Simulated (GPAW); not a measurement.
Consider ZnCdSe2 (P3m1).

```cif
data_structure
_symmetry_space_group_name_H-M 'P 1'
_symmetry_Int_Tables_number 1
_cell_length_a 4.2250
_cell_length_b 4.2250
_cell_length_c 6.9253
_cell_angle_alpha 90.000
_cell_angle_beta 90.000
_cell_angle_gamma 120.000
_cell_volume 107.06
loop_
_atom_site_label
_atom_site_type_symbol
_atom_site_fract_x
_atom_site_fract_y
_atom_site_fract_z
_atom_site_occupancy
Cd1 Cd 0.66667 0.33333 0.49714 1
Se2 Se 0.00000 0.00000 0.64220 1
Se3 Se 0.66667 0.33333 0.10854 1
Zn4 Zn 0.00000 0.00000 0.00013 1
```

Absorber: atom 2, with 1 Zn at 2.48 Å and 3 Cd at 2.64 Å (distorted tetrahedral, site symmetry 3m). Method: GPAW, LDA, full core hole (charged cell), 12-atom cell with 7.3 Å between holes, 3×3×3 k points, dipole transitions, Gaussian full width 2.33 eV up to 4 eV, rising linearly to 3.5 eV at 25 eV.

Question: Where do the maxima of the Se K edge fall?

Main maxima up to 30 eV above the zero (height): 6.2 eV (1.61), 15.6 eV (1.03) and 24.0 eV (1.08). A K edge sees empty p states on the absorber. 

The Se K spectrum (energy from the lowest empty level; intensity scaled to a mean of 1 over the first 20 eV; polarised curves are means over the symmetry-equivalent atoms):

```csv
E (eV),isotropic,ε ⊥ c,ε ∥ c
-2.00,0.00,0.00,0.00
-1.25,0.00,0.00,0.00
-0.50,0.02,0.02,0.02
0.25,0.09,0.09,0.11
1.00,0.31,0.30,0.34
1.75,0.72,0.70,0.77
2.50,1.13,1.10,1.19
3.25,1.34,1.31,1.40
4.00,1.41,1.38,1.47
4.75,1.48,1.45,1.55
5.50,1.56,1.52,1.66
6.25,1.61,1.55,1.73
7.00,1.54,1.50,1.61
7.75,1.33,1.36,1.27
8.50,1.09,1.16,0.94
9.25,0.90,0.95,0.80
10.00,0.76,0.73,0.80
10.75,0.66,0.59,0.81
11.50,0.65,0.56,0.82
12.25,0.72,0.64,0.87
13.00,0.83,0.77,0.95
13.75,0.94,0.91,0.99
14.50,1.00,1.00,1.00
15.25,1.03,1.03,1.01
16.00,1.02,1.02,1.03
16.75,1.00,0.98,1.05
17.50,0.96,0.94,1.01
18.25,0.91,0.89,0.94
19.00,0.85,0.84,0.86
19.75,0.83,0.83,0.82
20.50,0.85,0.85,0.84
21.25,0.91,0.91,0.90
22.00,0.98,0.97,0.98
22.75,1.04,1.04,1.03
23.50,1.07,1.09,1.04
24.25,1.08,1.12,1.00
25.00,1.05,1.10,0.94
25.75,1.00,1.05,0.91
26.50,0.97,0.99,0.91
27.25,0.95,0.96,0.95
28.00,0.97,0.96,0.99
28.75,1.00,1.01,0.99
29.50,1.03,1.07,0.96
30.25,1.05,1.12,0.91
31.00,1.06,1.15,0.87
31.75,1.06,1.15,0.87
```

The script folds with a Gaussian, whereas the core hole's own line is a Lorentzian, so the onset is too steep and the first peak too high. The crystal has 2 inequivalent Se sites and not all are shown here, while a measurement adds them all. The mesh is coarse (0.35 Å⁻¹ between points), so small maxima may be mesh ripples. Lifetime broadening is put in by hand, and intensities beyond about 20 eV depend on it and on the partial waves. The structure is a computed Materials Project entry and may be a hypothetical form.

Run times and hardware (GPAW, LDA, ZnCdSe2, cutoff 430 eV), all on 4 MPI ranks of Intel Xeon Platinum 8488C (Sapphire Rapids), shared host:

| run | atoms | k-mesh | spectrum's k-mesh | empty bands | core hole | wall time |
| --- | --- | --- | --- | --- | --- | --- |
| SCF | 4 | 7×7×4 | – | – | – | 13 s |
| core-level spectrum | 12 | 3×3×3 | 3×3×3 | 193 | FCH | 2.3 min |

[Banner, clock and machine lines of the logs are left out without a mark of their own.]

[Logs are printed without paths, hosts, clocks, repeated set-up lines and the standing remarks that a program may print on its own settings, such as how far it seeks lower states.]

[Hosts, paths, dates, database ids (printed as entryN), source tags and the programs' standing remarks are cut or masked in the printed files.]

[Lists of maxima count a maximum above −3 eV only where it reaches 4 % of the highest in the window and stands out from its surroundings by 2 % of it (1.5 % where it reaches 55 %); shoulders and weaker maxima are passed over, and of the rest the first, up to two pre-edge ones and the few strongest are named.]
